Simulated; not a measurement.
# Cost against accuracy in the optics of BaTiO3, part 2 of 2

Aim: to see which settings the spectrum of BaTiO3 depends on, and what each costs. The cell comes from an older database entry, whose edges can differ from later determinations, mostly by under a per cent.

DFT, PBE, plane-wave PAW, default files, scalar-relativistic, independent-particle optical response without local fields.

So far, electronic dielectric constant ε∞, mean over x, y and z (by symmetry where fewer were run): step 2 (spectrum) 6.61.

The database entry behind the starting cell differs from later determinations by our own check (c/a about 0.6 % short), so it need not match the best structure at ambient conditions.

In doubt: masses and optical values from hybrid runs of this build are listed as unsure, which bears on optical spectra.

**6. Functional r2SCAN**

The geometry of step 2 again, with the functional and the cutoff changed.

One rung up from the GGA: a meta-GGA.

This step: DFT, r2SCAN, plane-wave PAW, default files, scalar-relativistic, independent-particle optical response without local fields.

Input file input.yaml:

```yaml
crystal:
  lattice:
    - [3.9998, 0.0, 0.0]
    - [0.0, 3.9998, 0.0]
    - [0.0, 0.0, 4.018]
  atoms:
    - { symbol: Ba, position: [0.0, 0.0, 0.0] }
    - { symbol: Ti, position: [0.5, 0.5, 0.49] }
    - { symbol: O, position: [0.0, 0.5, 0.517] }
    - { symbol: O, position: [0.5, 0.0, 0.517] }
    - { symbol: O, position: [0.5, 0.5, 0.019] }
kpoints:
  mp_grid: { grid: [6, 6, 6] }
scf:
  occupations: { method: fixed }
hamiltonian:
  xc: r2scan
  pseudopotentials: { kind: paw }
output:
  optics:
    e_range: [0, 20]
    de: 0.05
    sigma: 0.15
    nscf_kmesh: { grid: [6, 6, 6] }
    bands: { spectra_wanted_up_to: 20 }
```

Total energies of two functionals don't compare. The cutoff isn't typed and follows the default for these files.

On the command line:

```console
$ dft run input.yaml --threads 4 --pin off --max-ram 8192MiB --backend cpu --events-out ev --progress --plain --runs-dir out
```

It took 26 s on 4 threads of Intel Xeon Platinum 8559C (Emerald Rapids), shared host; peak memory 1.5 GiB; 99 s of CPU time.

Read-outs, printed or worked out from the files:

| Property | Result |
| --- | --- |
| electronic dielectric constant ε∞, mean over x, y and z (by symmetry where fewer were run) | 5.886 |
| absorption onset, first axis (α over 10⁴ cm⁻¹, or the direct gap if that lies higher) | 2.448 eV |
| main peak of Im epsilon, first axis | 4.526 eV |
| centre of weight of the strongest loss peak in the window | 13.97 eV |
| photocurrent from vertical transitions in a film 500 nm thick on a perfect mirror (two passes), AM1.5G, no front reflection, all carriers collected | 6.575 mA/cm² |
| least direct gap on the mesh | 2.442 eV |
| spectra valid up to | 28.17 eV |
| electrons in the f-sum | 27.58 |

The Im ε, E ∥ x or y has structure finer than the step of the table below, so its rows give means over 1 eV, whole bins alone (the curve runs from 0 to 20 eV). Peaks (eV: height): base run 4.2: 9.58, 7.0: 4.70, 8.8: 5.31, 19.0: 5.04; functional r2SCAN 4.5: 8.88, 7.5: 4.06, 9.6: 4.52, 19.4: 4.73.

The runs together, line E ∥ x or y. Table of Im ε, E ∥ x or y by photon energy; means over each step:

```
photon energy (eV)  base run  functional r2SCAN
                 1         0                  0
                 2     0.482             0.0331
                 3      4.10               2.29
                 4      8.14               6.27
                 5      3.89               5.48
                 6      2.89               2.66
                 7      4.29               3.40
                 8      3.99               3.33
                 9      4.77               3.98
                10      4.41               4.06
                11      3.39               3.98
                12      2.43               2.89
                13      1.16               1.94
                14     0.777              0.977
                15     0.651              0.631
                16      1.30              0.633
                17      2.09               1.41
                18      3.91               1.98
                19      4.36               4.03
```

ε∞ goes from 6.61 to 5.89, the least direct gap goes from 2.09 to 2.44 eV, the onset goes from 2.09 to 2.45 eV and the main peak goes from 4.15 to 4.53 eV, at 1.3 times the base run's time.

**7. Static response with local fields, r2SCAN**

A static field by perturbation theory: the induced potential is included, and the Born charges come with it.

This step: DFT, r2SCAN, plane-wave PAW, default files, scalar-relativistic, static field response by perturbation theory with local fields.

input.yaml: that of step 6 with these lines changed.

```diff
@@ -18,8 +18,2 @@
   pseudopotentials: { kind: paw }
-output:
-  optics:
-    e_range: [0, 20]
-    de: 0.05
-    sigma: 0.15
-    nscf_kmesh: { grid: [6, 6, 6] }
-    bands: { spectra_wanted_up_to: 20 }
+dielectric: {}
```

It took 34 s on 4 threads; peak memory 1.5 GiB; 2.1 min of CPU time.

This step gave:

| Property | Result |
| --- | --- |
| electronic dielectric constant ε∞, mean over x, y and z (by symmetry where fewer were run) | 5.822 |

ε∞ with local fields:

```
5.93 0.00 0.00
0.00 5.93 0.00
0.00 0.00 5.60
```

Diagonal elements. Born, by row:

```
atom  Z*xx (e)  Z*yy (e)  Z*zz (e)
 Ba1     2.728     2.728     2.775
 Ti2     7.028     7.028     6.425
  O3    -5.596    -2.115    -2.031
  O4    -2.115    -5.596    -2.031
  O5    -2.045    -2.045    -5.138
```

The principal values of the ε∞ with local fields are 5.60, 5.93 and 5.93.

**8. The ladder**

Missteps, static runs and runs along another axis are left out of this table.

Times are for 4 threads of Intel Xeon Platinum 8559C (Emerald Rapids), shared host. The runs compared:

```
no.                                                        run  electronic dielectric constant ε∞, mean over x, y and z (by symmetry where fewer were run)  least direct gap on the mesh (eV)     time  memory (GiB)
  1                                                   spectrum                                                                                       6.612                              2.088     19 s           1.3
  2  base functional on a coarse mesh, 5×5×5 (k not converged)                                                                                       6.246                              2.079    2.2 s          0.62
  3                             hybrid HSE06 (k not converged)                                                                                       4.537                              3.470  4.5 min           1.8
  4                                             functional LDA                                                                                       6.801                              2.002     19 s           1.4
  5                                          functional r2SCAN                                                                                       5.886                              2.442     26 s           1.5
```

**9. Summary of results**

```json
{"electronic dielectric constant ε∞, mean over x, y and z (by symmetry where fewer were run) (independent particles)": "6.61", "absorption onset, first axis (α over 10⁴ cm⁻¹, or the direct gap if that lies higher)": "2.09 eV", "main peak of Im epsilon, first axis": "4.15 eV", "centre of weight of the strongest loss peak in the window, first axis": "13.4 eV", "photocurrent from vertical transitions in a film 500 nm thick on a perfect mirror (two passes), AM1.5G, no front reflection, all carriers collected": "12.2 mA/cm²", "electronic dielectric constant ε∞, mean over x, y and z (by symmetry where fewer were run) (static response with local fields, r2SCAN)": "5.82"}
```

What this shows: ε∞ moves most in “hybrid HSE06, against base functional on a coarse mesh, 5×5×5” (-27 %), “functional r2SCAN” (-11 %) and “functional LDA” (+3 %). Absorption passes 10⁴ cm⁻¹ from the direct gap on, 2.09 eV, inside the visible range. Across the runs of step 8 the electronic dielectric constant ε∞, mean over x, y and z (by symmetry where fewer were run) runs from 4.54 (hybrid HSE06 (k not converged)) to 6.80 (functional LDA), while the wall time spans a factor of 123. In the base spectrum excitons and phonon-assisted transitions are missing, and so are local fields; PBE gaps are as a rule too small, which pulls the onset down and ε∞ up. In the base run ε includes the program's bounded estimate of what the bands above those summed add. Spin-orbit coupling is left out although heavy atoms are present.

[Logs are printed without paths, hosts, clocks, repeated set-up lines and the standing remarks that a program may print on its own settings, such as how far it seeks lower states.]

[Hosts, paths, dates, database ids (printed as entryN), source tags and the programs' standing remarks are cut or masked in the printed files.]
